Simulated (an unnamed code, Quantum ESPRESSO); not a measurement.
# N (P6_3/mmc): what goes wrong in a phonon run, part 2 of 2

Aim: a sound run on N (P6_3/mmc), then inputs with one fault each.

Quantum ESPRESSO 7.5; DFT LDA, scalar-relativistic, plane waves, PseudoDojo stringent norm-conserving pseudopotentials.

So far. Step 2 (Ground state): The cell stands at -0.002 GPa, close enough for phonons.

### Step 3. Linear response at Γ (continued)

Born charge (rows field, columns displacement), before the sum rule (e), principal values of the symmetric part by kind of site:

| atom | atoms with these values | low | middle | high | mean |
| --- | --- | --- | --- | --- | --- |
| N1 | 4 | -0.0001 | 0.0002 | 0.0002 | 0.0001 |

In full for N1:

```
 0.0002  0.0000  0.0000
 0.0000  0.0002  0.0000
 0.0000  0.0000 -0.0001
```

High-frequency dielectric tensor:

```
1.67 0.00 0.00
0.00 1.67 0.00
0.00 0.00 2.04
```

The acoustic modes at Γ come out as far as 1.6 cm⁻¹ from zero, where they should vanish, a small numerical error; the Born charges miss their sum rule by 6.8e-4 e, which is good. The lowest optical mode is imaginary, 70i cm⁻¹, an instability at this level and on this k mesh.

### Step 4. Response at one wavevector: mixing far too strong

A fault is put into the input on purpose.

It starts from a fresh copy of the ground state of step 2.

ph.in

```
phonons
&inputph
   prefix = 'x'
   outdir = './tmp'
   fildyn = 'b.dyn'
   tr2_ph = 1.0d-18
   alpha_mix(1) = 1.0
   nmix_ph = 1
   niter_ph = 50
/
0.499999999988 0.288675135095 0.257227304169
```

On the command line:

```bash
> OMP_NUM_THREADS=1 mpirun -n 4 ph.x -nk 4 -in ph.in > ph.out
```

Log:

```text
[banners, grids, parts of the stress and lines that vanish by symmetry left out]
[banner, memory and clock lines left out]
Program PHONON v.7.5

[...]
Exchange-correlation= PW
                           (   1   4   0   0   0   0   0)
[...]
kinetic-energy cutoff     =      84.0000  Ry
     charge density cutoff     =     336.0000  Ry
     Exchange-correlation= PW
                           (   1   4   0   0   0   0   0)
[...]
24 Sym. Ops., with inversion, found
[...]
number of k points=    78
[...]
End of band structure calculation
[...]
highest occupied, lowest unoccupied level (ev):    -4.2143    2.1017
[...]
kinetic-energy cut-off    =      84.0000  Ry
     charge density cut-off    =     336.0000  Ry
     convergence threshold     =      1.0E-18
[...]
Exchange-correlation= PW
                           (   1   4   0   0   0   0   0)
[...]
q = (   0.5000000   0.2886751   0.2572273 )
      9 Sym.Ops. (with q -> -q+G )
     G cutoff =  375.6167  (  51429 G-vectors)     FFT grid: ( 40, 40, 80)
     number of k points=    78
[...]
Representation #   1 modes #   1   2
[...]
End of self-consistent calculation

     No convergence has been achieved
```

The run stopped without converging: “No convergence has been achieved”.

The fault: mixing far too strong.

Full mixing can make the response oscillate; 0.3 to 0.7 is the usual range.

### Step 5. Ground state: a wrong count of atoms

scf.in

```
&control
   calculation = 'scf'
   prefix = 'x'
   outdir = './tmp'
   pseudo_dir = './pseudo'
   tprnfor = .true.
   tstress = .true.
/
&system
   ibrav = 0
   nat = 5
   ntyp = 1
   ecutwfc = 84.0
   occupations = 'fixed'
   nbnd = 12
/
&electrons
   conv_thr = 1.0d-10
   mixing_beta = 0.7
   electron_maxstep = 60
/
ATOMIC_SPECIES
 N      14.0070  N.upf
CELL_PARAMETERS angstrom
     3.515473565    0.000000000    0.000000000
    -1.757736785    3.044489412    0.000000000
     0.000000000    0.000000000    6.833398920
ATOMIC_POSITIONS crystal
 N      0.333333333   0.666666667   0.330337501
 N      0.333333333   0.666666667   0.169662499
 N      0.666666667   0.333333333   0.830337501
 N      0.666666667   0.333333333   0.669662499
K_POINTS automatic
 6 6 4 0 0 0
```

On the command line:

```bash
> OMP_NUM_THREADS=1 mpirun -n 4 pw.x -nk 4 -in scf.in > scf.out
```

Log:

```text
[banner, memory and clock lines left out]
Program PWSCF v.7.5

 %%%%%%%%%%%%%%%%%%%%%%%%%%%%%%%%%%%%%%%%%%%%%%%%%%%%%%%%%%%%%%%%%%%%%%%%%%%%%%
     Error in routine read_cards (5):
     wrong number of columns in ATOMIC_POSITIONS
 %%%%%%%%%%%%%%%%%%%%%%%%%%%%%%%%%%%%%%%%%%%%%%%%%%%%%%%%%%%%%%%%%%%%%%%%%%%%%%

     stopping ...
```

The program refused the input: “Error in routine read_cards (5): wrong number of columns in ATOMIC_POSITIONS”.

The fault: a wrong count of atoms.

The count has to match the list of positions.

### Step 6. What came out

* Mixing far too strong (ph.x): not converged: No convergence has been achieved
* A wrong count of atoms (pw.x): refused: Error in routine read_cards (5): wrong number of columns in ATOMIC_POSITIONS

An error message ends the chain for a wrong count of atoms. With mixing far too strong the run ends without a converged result.

[Host names and launcher messages were left out of these logs when they were recorded.]

[Logs are printed without paths, hosts, clocks, repeated set-up lines and the standing remarks that a program may print on its own settings, such as how far it seeks lower states.]

[Hosts, paths, dates, database ids (printed as entryN), source tags and the programs' standing remarks are cut or masked in the printed files.]
